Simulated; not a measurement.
## GdCo2B2: which magnetic order is lowest

Does GdCo2B2 prefer parallel or opposed moments?

Program: an electronic-structure code. Level of theory: PBEsol with U = 6 eV on Gd f; plane-wave spin-polarised DFT, collinear, default PAW files, self-consistent single point. Results are calculated unless marked as measured.

The database entry behind the starting cell has ideal inner coordinates that were not refined, so it need not match the best structure at ambient conditions.

## (1) Starting point

Symmetry: I4/mmm, No. 139, tetragonal system. The conventional cell has a = 3.573 Å, b = 3.573 Å, c = 9.540 Å, α = 90.00°, β = 90.00°, γ = 90.00°. Nearest to Gd lie 8 B at 2.79 Å and 8 Co at 2.98 Å. Nearest to Co lie 4 B at 2.15 Å and 4 Co at 2.53 Å and 4 Gd at 2.98 Å. Nearest to B lie 4 Co at 2.15 Å and 1 B at 2.38 Å and 4 Gd at 2.79 Å. Farther neighbours are not listed.

## (2) Run 1 (ferro +++)

A self-consistent run from these starting moments shows which magnetic state they lead to.

All moments start parallel, the simplest order.

input.yaml reads:

```yaml
crystal:
  lattice:
    - [-1.7865, 1.7865, 4.77]
    - [1.7865, -1.7865, 4.77]
    - [1.7865, 1.7865, -4.77]
  atoms:
    - { symbol: Gd, position: [0.0, 0.0, 0.0], spin: 7.0 }
    - { symbol: Co, position: [0.75, 0.25, 0.5], spin: 2.0 }
    - { symbol: Co, position: [0.25, 0.75, 0.5], spin: 2.0 }
    - { symbol: B, position: [0.375, 0.375, 0.0] }
    - { symbol: B, position: [0.625, 0.625, 0.0] }
magnetization:
  spin_polarized: true
kpoints:
  mp_grid: { grid: [14, 14, 14] }
hamiltonian:
  xc: pbesol
  hubbard:
    sites: [{ species: Gd, l: f, u_eff: 6.0 }]
    projectors: ortho-atomic
scf:
  occupations: { method: fermi_dirac, width: 0.1 }
  lower_state_search: "off"
checkpoint:
  write: ground.run
  compress: false
  write_wavefunctions: false
  write_every: 100000
```

Command:

```bash
dft run input.yaml --threads 4 --pin off --max-ram 8192MiB --backend cpu --events-out ev --progress --plain --runs-dir out
```

Numbers of over 12 decimals in the logs are rounded to 6 here.

What it wrote:

```text
basis.fft_grid_basis auto: the FFT boxes are laid along the combinations [[1, 0, 1], [0, 1, 1], [0, 0, 1]] of the cell's own vectors, 3.573, 3.573 and 5.398 Å long. The dense box has 24×24×40 points. Along the cell's own vectors, as sized, it would have 40×40×40, 2.78 times as many. Of the 16 symmetry operations that the crystal satisfies within crystal.symmetry.tolerance (time reversal apart; of a slab, those that k [...]
Engine: dft, x86_64-unknown-linux-gnu
Pseudopotentials: kind: paw
Pseudopotential: Gd, paw, valence charge 18, recommended cutoff 420 eV (normal), Gd.paw
Pseudopotential: Co, paw, valence charge 17, recommended cutoff 420 eV (normal), Co.paw
Pseudopotential: B, paw, valence charge 3, recommended cutoff 420 eV (normal), B.paw
Functional definition: PBEsol
  exchange = pbesol_x
  correlation = pbesol_c
Crystal: 5 atoms, lattice volume = 60.895 Å³
Basis set: ecut = 420 eV, 1159 PW (Γ), FFT grids on a1+a3, a2+a3, a3
Bands: 42, of which v1, the nominal top of the filled ones, is band 29 counted from 1 (28 counted from 0)
Symmetry: 16 space group operations
Space group: I4/mmm (ITA 139), of the structure as read, at distance tolerance 3.9e-5 Å
Magnetic group: BNS 139.531 (UNI 1191), of the structure as read, at distance tolerance 3.9e-5 Å
k-points: 244 of 2744
Non-local potential: Gd, projectors of the file, l = 0: 3, l = 1: 2, l = 2: 2, l = 3: 3
Non-local potential: Co, projectors of the file, l = 0: 3, l = 1: 2, l = 2: 3, l = 3: 1
Non-local potential: B, projectors of the file, l = 0: 2, l = 1: 2, l = 2: 1
PAW form: soft (Blöchl's): semilocal exchange-correlation on the pseudo side does not see the compensation charge
PAW frozen core: Gd, regenerated for the run's functional, and the local potential with it (the file was generated under x = pbe(κ = 0.804, μ = 0.219515), c = pbe(β = 0.066725))
PAW frozen core: Co, regenerated for the run's functional, and the local potential with it (the file was generated under x = pbe(κ = 0.804, μ = 0.219515), c = pbe(β = 0.066725))
PAW frozen core: B, regenerated for the run's functional, and the local potential with it (the file was generated under x = pbe(κ = 0.804, μ = 0.219515), c = pbe(β = 0.066725))
PAW one-centre angular grid: Gd, 590 points (default); XC on 64 Gauss nodes
PAW one-centre angular grid: Co, 590 points (default); XC on 64 Gauss nodes
PAW one-centre angular grid: B, 110 points (default); XC on 64 Gauss nodes
Initial density: superposition of atomic densities (chi_scale 0.1, normalization cell, long waves kept (reshape's long-wave potential 0.00 eV rms))
Starting moments: Σ|m| = 11 μB on 3 of 5 sites
Initial wavefunctions: pseudopotential atomic-orbital guess
Functional: x = pbesol(κ = 0.804, μ = 0.123457), c = pbesol(β = 0.046)
SCF iter   1: F=—  HF=-19721.576885 eV  |F-HF|=—  |Δ(HF+E_count)|=         —  Δρ=2.51e-1 (↑2.51e-1 ↓2.50e-1)  dr2=4.50e1  dr2_m=2.20e1  M=10.292 μB ∫|m|=10.678 μB  β_m=0.30  ethr=3.10e-3  ⟨swp⟩=5.7  Hψ=73549  notcnv=0  defer=62
preconditioner: auto → Kerker (q_TF=auto, 2.706 Å⁻¹)  [metal: Δε(μ)=0.005 eV  Ē_g=10.100 eV  σ=0.100 eV  W_gap=0.01  n_scr=24 (ndim 8)  ℏωp=30.1 eV  f_vac=0.000  D(μ)=4.41/eV (n_scr^D=36)]
spin=Collinear: Kerker preconditioning applied to the charge; magnetization (m = ρ↑ − ρ↓) channel mixes plain (no charge-response kernel on spin).
SCF iter   2: F=—  HF=-19720.326044 eV  |F-HF|=—  |Δ(HF+E_count)|=    1.25e0  Δρ=2.34e-1 (↑1.32e-1 ↓2.34e-1)  dr2=1.47e1  dr2_m=1.56e1  M=8.360 μB ∫|m|=8.721 μB  β_m=0.30  ethr=3.10e-3  ⟨swp⟩=3.0  Hψ=51004  notcnv=0  defer=903
SCF iter   3: F=—  HF=-19720.185754 eV  |F-HF|=—  |Δ(HF+E_count)|=   1.40e-1  Δρ=1.17e-1 (↑1.12e-1 ↓1.17e-1)  dr2=7.38e-1  dr2_m=7.10e0  M=8.709 μB ∫|m|=9.118 μB  β_m=0.30  ethr=3.10e-3  ⟨swp⟩=3.2  Hψ=43485  notcnv=0  defer=1423
SCF iter   4: F=—  HF=-19720.755704 eV  |F-HF|=—  |Δ(HF+E_count)|=   5.70e-1  Δρ=1.15e-1 (↑7.85e-2 ↓1.15e-1)  dr2=2.21e0  dr2_m=4.89e0  M=8.178 μB ∫|m|=8.578 μB  β_m=0.30  ethr=1.27e-3  ⟨swp⟩=2.1  Hψ=36712  notcnv=0  defer=1400
SCF iter   5: F=—  HF=-19720.984901 eV  |F-HF|=—  |Δ(HF+E_count)|=   2.29e-1  Δρ=7.23e-2 (↑6.48e-2 ↓7.23e-2)  dr2=2.07e-1  dr2_m=2.60e0  M=8.151 μB ∫|m|=8.531 μB  β_m=0.30  ethr=1.27e-3  ⟨swp⟩=2.5  Hψ=30031  notcnv=0  defer=1397
SCF iter   6: F=—  HF=-19721.082798 eV  |F-HF|=—  |Δ(HF+E_count)|=   9.79e-2  Δρ=5.35e-2 (↑5.35e-2 ↓4.73e-2)  dr2=2.58e-2  dr2_m=1.41e0  M=8.109 μB ∫|m|=8.466 μB  β_m=0.30  ethr=3.56e-4  ⟨swp⟩=2.7  Hψ=36767  notcnv=0  defer=1397
SCF iter   7: F=—  HF=-19721.189927 eV  |F-HF|=—  |Δ(HF+E_count)|=   1.07e-1  Δρ=4.31e-2 (↑4.31e-2 ↓3.59e-2)  dr2=3.08e-2  dr2_m=8.66e-1  M=7.996 μB ∫|m|=8.334 μB  β_m=0.30  ethr=4.45e-5  ⟨swp⟩=2.0  Hψ=34403  notcnv=0  defer=1354
SCF iter   8: F=—  HF=-19721.258357 eV  |F-HF|=—  |Δ(HF+E_count)|=   6.84e-2  Δρ=3.55e-2 (↑3.55e-2 ↓2.75e-2)  dr2=4.44e-2  dr2_m=5.49e-1  M=7.902 μB ∫|m|=8.219 μB  β_m=0.30  ethr=4.45e-5  ⟨swp⟩=2.0  Hψ=32266  notcnv=0  defer=1355
Mixer restart at iter 8: flushing history
spin-set hold released at iteration 8 (site moments contracting): the magnetisation degrees of freedom join the quasi-Newton model from the next iteration; the mixer history was flushed
SCF iter   9: F=—  HF=-19721.293661 eV  |F-HF|=—  |Δ(HF+E_count)|=   3.53e-2  Δρ=2.89e-2 (↑2.49e-2 ↓2.89e-2)  dr2=1.67e-2  dr2_m=4.03e-1  M=7.776 μB ∫|m|=8.072 μB  β_m=0.65  ethr=4.45e-5  ⟨swp⟩=1.6  Hψ=25043  notcnv=0  defer=1355
SCF iter  10: F=—  HF=-19721.453126 eV  |F-HF|=—  |Δ(HF+E_count)|=   1.59e-1  Δρ=3.73e-2 (↑3.73e-2 ↓1.68e-2)  dr2=1.30e0  dr2_m=6.66e-2  M=7.669 μB ∫|m|=7.898 μB  β_m=0.62  ethr=2.87e-5  ⟨swp⟩=2.6  Hψ=39864  notcnv=0  defer=1355
SCF iter  11: F=—  HF=-19721.388721 eV  |F-HF|=—  |Δ(HF+E_count)|=   6.44e-2  Δρ=1.83e-2 (↑3.59e-3 ↓1.83e-2)  dr2=1.84e-1  dr2_m=4.63e-2  M=7.338 μB ∫|m|=7.494 μB  β_m=0.81  ethr=2.87e-5  ⟨swp⟩=2.2  Hψ=44036  notcnv=0  defer=1219
SCF iter  12: F=—  HF=-19721.385842 eV  |F-HF|=—  |Δ(HF+E_count)|=   2.88e-3  Δρ=4.13e-3 (↑3.88e-3 ↓4.13e-3)  dr2=2.32e-4  dr2_m=8.93e-3  M=7.262 μB ∫|m|=7.363 μB  β_m=0.90  ethr=2.87e-5  ⟨swp⟩=2.1  Hψ=34298  notcnv=0  defer=1219
SCF iter  13: F=—  HF=-19721.389858 eV  |F-HF|=—  |Δ(HF+E_count)|=   4.02e-3  Δρ=2.43e-3 (↑2.43e-3 ↓7.65e-4)  dr2=4.86e-3  dr2_m=4.47e-4  M=7.153 μB ∫|m|=7.327 μB  β_m=0.76  ethr=3.99e-7  ⟨swp⟩=3.3  Hψ=45710  notcnv=0  defer=1215
SCF iter  14: F=—  HF=-19721.389646 eV  |F-HF|=—  |Δ(HF+E_count)|=   2.12e-4  Δρ=9.85e-4 (↑9.85e-4 ↓8.32e-4)  dr2=1.95e-3  dr2_m=1.62e-5  M=7.124 μB ∫|m|=7.364 μB  β_m=0.73  ethr=3.99e-7  ⟨swp⟩=2.0  Hψ=34046  notcnv=0  defer=1215
SCF iter  15: F=—  HF=-19721.389518 eV  |F-HF|=—  |Δ(HF+E_count)|=   1.28e-4  Δρ=2.63e-4 (↑2.63e-4 ↓7.82e-5)  dr2=2.65e-5  dr2_m=1.23e-5  M=7.115 μB ∫|m|=7.374 μB  β_m=0.87  ethr=3.99e-7  ⟨swp⟩=2.0  Hψ=27021  notcnv=0  defer=1215
SCF iter  16: F=—  HF=-19721.389523 eV  |F-HF|=—  |Δ(HF+E_count)|=   5.44e-6  Δρ=1.29e-4 (↑5.05e-5 ↓1.29e-4)  dr2=4.28e-6  dr2_m=3.91e-6  M=7.122 μB ∫|m|=7.365 μB  β_m=0.90  ethr=4.58e-8  ⟨swp⟩=2.2  Hψ=29134  notcnv=0  defer=1215
SCF iter  17: F=—  HF=-19721.389525 eV  |F-HF|=—  |Δ(HF+E_count)|=   1.82e-6  Δρ=9.67e-5 (↑9.67e-5 ↓2.55e-5)  dr2=7.59e-6  dr2_m=8.08e-7  M=7.120 μB ∫|m|=7.367 μB  β_m=0.95  ethr=7.38e-9  ⟨swp⟩=2.1  Hψ=31301  notcnv=0  defer=1215
SCF iter  18: F=—  HF=-19721.389525 eV  |F-HF|=—  |Δ(HF+E_count)|=   1.48e-8  Δρ=2.60e-5 (↑2.60e-5 ↓2.15e-5)  dr2=1.08e-6  dr2_m=5.87e-9  M=7.118 μB ∫|m|=7.369 μB  β_m=0.87  ethr=7.38e-9  ⟨swp⟩=1.5  Hψ=21361  notcnv=0  defer=1215
SCF iter  19: F=-19721.389525 eV  HF=-19721.389525 eV  |F-HF|=1.38e-8  |Δ(HF+E_count)|=   7.80e-8  Δρ=3.74e-6 (↑2.36e-6 ↓3.74e-6)  dr2=1.81e-8  dr2_m=6.53e-10  M=7.118 μB ∫|m|=7.369 μB  ethr=1.72e-10  ⟨swp⟩=2.1  Hψ=53853  notcnv=0
SCF 1 converged in 19 iterations: F = -19721.389525 eV  dr2 = 1.81e-8
  greatest PAW one-centre occupation: 1.000 electrons in one spin orbital (limit 2), on the Co atom at site 2 (counted from 0), in its partial waves of l = 0
SCF converged after 19 iterations
Magnetization: 7.1181 μB (32.5591 up, 25.4409 down)
Absolute magnetization: 7.3691 μB (∫|ρ↑−ρ↓|, with the PAW one-centre terms)
Spin contamination: 0.1356 ħ² per cell (⟨S²⟩ above its minimum at these occupations)
Per-site moments (μB) at R_I (Å): [(7.028237, 1.152435), (-0.053620, 0.886025), (-0.053620, 0.886025), (-0.00476943, 0.886025), (-0.00476943, 0.886025)]
Free energy (F): -19721.389525 eV
Harris-Foulkes:  -19721.389525 eV  (|F-HF|=1.38e-8)
Internal energy: -19721.287917 eV  (E = F + TS)
E sigma→0 (E₀):  -19721.338721 eV
Entropy (-TS):   -0.101608 eV (-20.322 meV/atom)
Fermi energy:    15.262692 eV
--- Per-component energies (eV) ---
  E_band       = -521.716800
  E_kinetic    = 1407.173734
  E_local      = -8968.450164  (includes V_loc(G=0)·N_el)
  E_nonlocal   = 1215.766043
  E_hartree    = 3830.887024
  E_xc         = -612.934562
  E_vxc        = -740.070434  (∫ρ·V_xc dr)
  E_hubbard    = 0.137148  (on-site DFT+U / exact-exchange correction)
  E_vhub       = -20.810444  (the Hubbard potential's part of the band-sum identity)
  E_paw        = -9456.920205  (= ΣΔE_a)
  E_vpaw       = -1077.114879  (= ΣTr[D̂ρ^β])
  E_aug_tail   = 0.000076  (compensation charges beyond the density's cutoff)
  E_ewald      = -7138.014442
  E_core_change = 1.067431  (= ΣΔE_core)
  E_smearing   = -0.101608  (= −TS)
  E_closure    = -0.000000  (closes the sum)
  Σ components = -19721.389525   (vs F -19721.389525, Δ=0.00e0)
Occupation matrices written to <dir>
```

It took 25 s on 4 threads of Intel Xeon at 2.60GHz (Ice Lake), shared host; peak memory 1.3 GiB.

The column dr2 measures how far the density is from self-consistency, as an energy; F and HF (Harris–Foulkes) agree once it is small.

Site moment by atom:

```
atom  site moment (μB)
 Gd1              7.03
 Co2             -0.05
 Co3             -0.05
  B4              0.00
  B5              0.00
```

The run ends ferromagnetic, with moments up to 7.03 μB; some typed moments fell under 0.15 μB.

## (3) Run 2 (ferri ++−)

Opposed moments come next; the k mesh has the same density, so that energies compare.

input.yaml: that of step 2 with these lines changed.

```diff
@@ -8,3 +8,3 @@
     - { symbol: Co, position: [0.75, 0.25, 0.5], spin: 2.0 }
-    - { symbol: Co, position: [0.25, 0.75, 0.5], spin: 2.0 }
+    - { symbol: Co, position: [0.25, 0.75, 0.5], spin: -2.0 }
     - { symbol: B, position: [0.375, 0.375, 0.0] }
```

What it wrote:

```text
[...]
Crystal: 5 atoms, lattice volume = 60.895 Å³
Basis set: ecut = 420 eV, 1159 PW (Γ), FFT grids on a1+a3, a2+a3, a3
Bands: 42, of which v1, the nominal top of the filled ones, is band 29 counted from 1 (28 counted from 0)
Symmetry: 8 space group operations
[...]
k-points: 244 of 2744 (time reversal used)
[...]
Starting moments: Σ|m| = 11 μB on 3 of 5 sites
[...]
SCF iter   1: F=—  HF=-19721.622133 eV  |F-HF|=—  |Δ(HF+E_count)|=         —  Δρ=2.63e-1 (↑2.30e-1 ↓2.63e-1)  dr2=4.11e1  dr2_m=2.20e1  M=7.558 μB ∫|m|=10.580 μB  β_m=0.30  ethr=3.10e-3  ⟨swp⟩=5.8  Hψ=72529  notcnv=0  defer=147
[...]
SCF iter  26: F=-19721.389525 eV  HF=-19721.389525 eV  |F-HF|=5.28e-8  |Δ(HF+E_count)|=   1.49e-7  Δρ=5.08e-6 (↑5.08e-6 ↓4.43e-6)  dr2=5.67e-8  dr2_m=6.79e-11  M=7.118 μB ∫|m|=7.369 μB  ethr=1.57e-11  ⟨swp⟩=1.5  Hψ=57945  notcnv=0
SCF 1 converged in 26 iterations: F = -19721.389525 eV  dr2 = 5.67e-8
[...]
SCF converged after 26 iterations
an eigenvalue changed by more than its tolerance at an iteration that met the thresholds in force, so the SCF went on 2 times, its first undamped step at iteration 24: the last check found none over its tolerance
Magnetization: 7.1182 μB (32.5591 up, 25.4409 down)
Absolute magnetization: 7.3690 μB (∫|ρ↑−ρ↓|, with the PAW one-centre terms)
[...]
Per-site moments (μB) at R_I (Å): [(7.028235, 1.152435), (-0.053583, 0.886025), (-0.053576, 0.886025), (-0.00477422, 0.886025), (-0.00477422, 0.886025)]
Free energy (F): -19721.389525 eV
[...]
Internal energy: -19721.287915 eV  (E = F + TS)
E sigma→0 (E₀):  -19721.338720 eV
Entropy (-TS):   -0.101610 eV (-20.322 meV/atom)
Fermi energy:    15.262705 eV
[...]
Occupation matrices written to <dir>
```

Run time: 57 s. Hardware: 4 threads; peak memory 1.3 GiB; 3.7 min of CPU time.

Site moment by atom:

```
atom  site moment (μB)
 Gd1              7.03
 Co2             -0.05
 Co3             -0.05
  B4              0.00
  B5              0.00
```

The run ends ferromagnetic, with moments up to 7.03 μB; some typed moments fell under 0.15 μB.

## (4) Run 3 (antiferro q=(1/2,1/2,1/2) +−+−+−)

Wavevectors q are in fractions of the reciprocal vectors of the first cell as typed.

This order needs a doubled cell of 10 atoms.

input.yaml, the sections that differ from step 3:

```yaml
crystal:
  lattice:
    - [-3.573, 3.573, 9.54]
    - [0.0, 0.0, 9.54]
    - [0.0, 3.573, 0.0]
  atoms:
    - { symbol: Gd, position: [0.0, 0.0, 0.0], spin: 7.0 }
    - { symbol: Gd, position: [0.5, 0.0, 0.0], spin: -7.0 }
    - { symbol: Co, position: [0.0, 0.25, 0.5], spin: 2.0 }
    - { symbol: Co, position: [0.5, 0.25, 0.5], spin: -2.0 }
    - { symbol: Co, position: [0.5, 0.75, 0.5], spin: 2.0 }
    - { symbol: Co, position: [0.0, 0.75, 0.5], spin: -2.0 }
    - { symbol: B, position: [0.0, 0.375, 0.0] }
    - { symbol: B, position: [0.5, 0.375, 0.0] }
    - { symbol: B, position: [0.0, 0.625, 0.0] }
    - { symbol: B, position: [0.5, 0.625, 0.0] }
kpoints:
  mp_grid: { grid: [7, 14, 14] }
# magnetization, hamiltonian, scf, checkpoint: as in step 3
```

What it wrote:

```text
[...]
Crystal: 10 atoms, lattice volume = 121.791 Å³
Basis set: ecut = 420 eV, 2355 PW (Γ), FFT grids on a1−a2−a3, a2, a3
Bands: 83, of which v1, the nominal top of the filled ones, is band 58 counted from 1 (57 counted from 0)
Symmetry: 8 space group operations
[...]
k-points: 144 of 1372 (time reversal used)
[...]
Free energy (F): -39442.762957 eV
[...]
Internal energy: -39442.558557 eV  (E = F + TS)
E sigma→0 (E₀):  -39442.660757 eV
Entropy (-TS):   -0.204399 eV (-20.440 meV/atom)
Fermi energy:    15.267966 eV
[...]
Occupation matrices written to <dir>
[key lines of the parts left out:]
SCF converged after 20 iterations
Magnetization: 0.0000 μB (58.0000 up, 58.0000 down)
```

It took 59 s on 4 threads; peak memory 2.2 GiB; 3.9 min of CPU time.

Site moment by atom:

```
atom  site moment (μB)
 Gd1              7.01
 Gd2             -7.01
 Co3              0.00
 Co4              0.00
 Co5              0.00
 Co6              0.00
  B7              0.01
  B8             -0.01
  B9              0.01
 B10             -0.01
```

The run ends antiferromagnetic, with moments up to 7.01 μB; some typed moments fell under 0.15 μB, 1.61 meV an atom above the first run in free energy.

## (5) Order 4, typed as antiferro q=(0,1/2,0) +−+−−+

The density is converged from the given moments; the state reached depends on that start.

This order needs a doubled cell of 10 atoms.

This run holds the same structure in another cell (a 10.796 → 5.398 Å, b 9.540 → 10.796 Å, c 3.573 → 5.398 Å, α 90.0 → 141.3°, β 70.7 → 141.3°, γ 27.9 → 55.8°).

input.yaml, the sections that differ from step 4:

```yaml
crystal:
  lattice:
    - [-1.7865, 1.7865, 4.77]
    - [3.573, -3.573, 9.54]
    - [1.7865, 1.7865, -4.77]
  atoms:
    - { symbol: Gd, position: [0.0, 0.0, 0.0], spin: 7.0 }
    - { symbol: Gd, position: [0.0, 0.5, 0.0], spin: -7.0 }
    - { symbol: Co, position: [0.75, 0.125, 0.5], spin: 2.0 }
    - { symbol: Co, position: [0.75, 0.625, 0.5], spin: -2.0 }
    - { symbol: Co, position: [0.25, 0.375, 0.5], spin: -2.0 }
    - { symbol: Co, position: [0.25, 0.875, 0.5], spin: 2.0 }
    - { symbol: B, position: [0.375, 0.1875, 0.0] }
    - { symbol: B, position: [0.375, 0.6875, 0.0] }
    - { symbol: B, position: [0.625, 0.3125, 0.0] }
    - { symbol: B, position: [0.625, 0.8125, 0.0] }
kpoints:
  mp_grid: { grid: [14, 7, 14] }
# magnetization, hamiltonian, scf, checkpoint: as in step 4
```

What it wrote:

```text
[...]
Crystal: 10 atoms, lattice volume = 121.791 Å³
Basis set: ecut = 420 eV, 2343 PW (Γ), FFT grids on a1+a3, a2+2a3, a3
Bands: 83, of which v1, the nominal top of the filled ones, is band 58 counted from 1 (57 counted from 0)
Symmetry: 4 space group operations
[...]
k-points: 372 of 1372
[...]
Starting moments: Σ|m| = 22 μB on 6 of 10 sites
[...]
Free energy (F): -39442.762713 eV
[...]
Internal energy: -39442.560011 eV  (E = F + TS)
E sigma→0 (E₀):  -39442.661362 eV
Entropy (-TS):   -0.202702 eV (-20.270 meV/atom)
Fermi energy:    15.270354 eV
[...]
Occupation matrices written to <dir>
[key lines of the parts left out:]
SCF converged after 20 iterations
Magnetization: 0.0000 μB (58.0000 up, 58.0000 down)
```

Elapsed: 95 s, on 4 threads; peak memory 5 GiB; 6.2 min of CPU time.

The run ends antiferromagnetic, with moments up to 7.01 μB; some typed moments fell under 0.15 μB, 1.63 meV an atom above the first run in free energy.

[end of part 1 of 2]

[Logs and program files are shortened in this print: banners, set-up blocks, solver, clock and traceback lines can be left out without a mark of their own.]

[Logs are printed without paths, hosts, clocks, repeated set-up lines and the standing remarks that a program may print on its own settings, such as how far it seeks lower states.]

[Hosts, paths, dates, database ids (printed as entryN), source tags and the programs' standing remarks are cut or masked in the printed files.]

[Where a cell is said to come from a database of computed structures, the database is the Materials Project.]
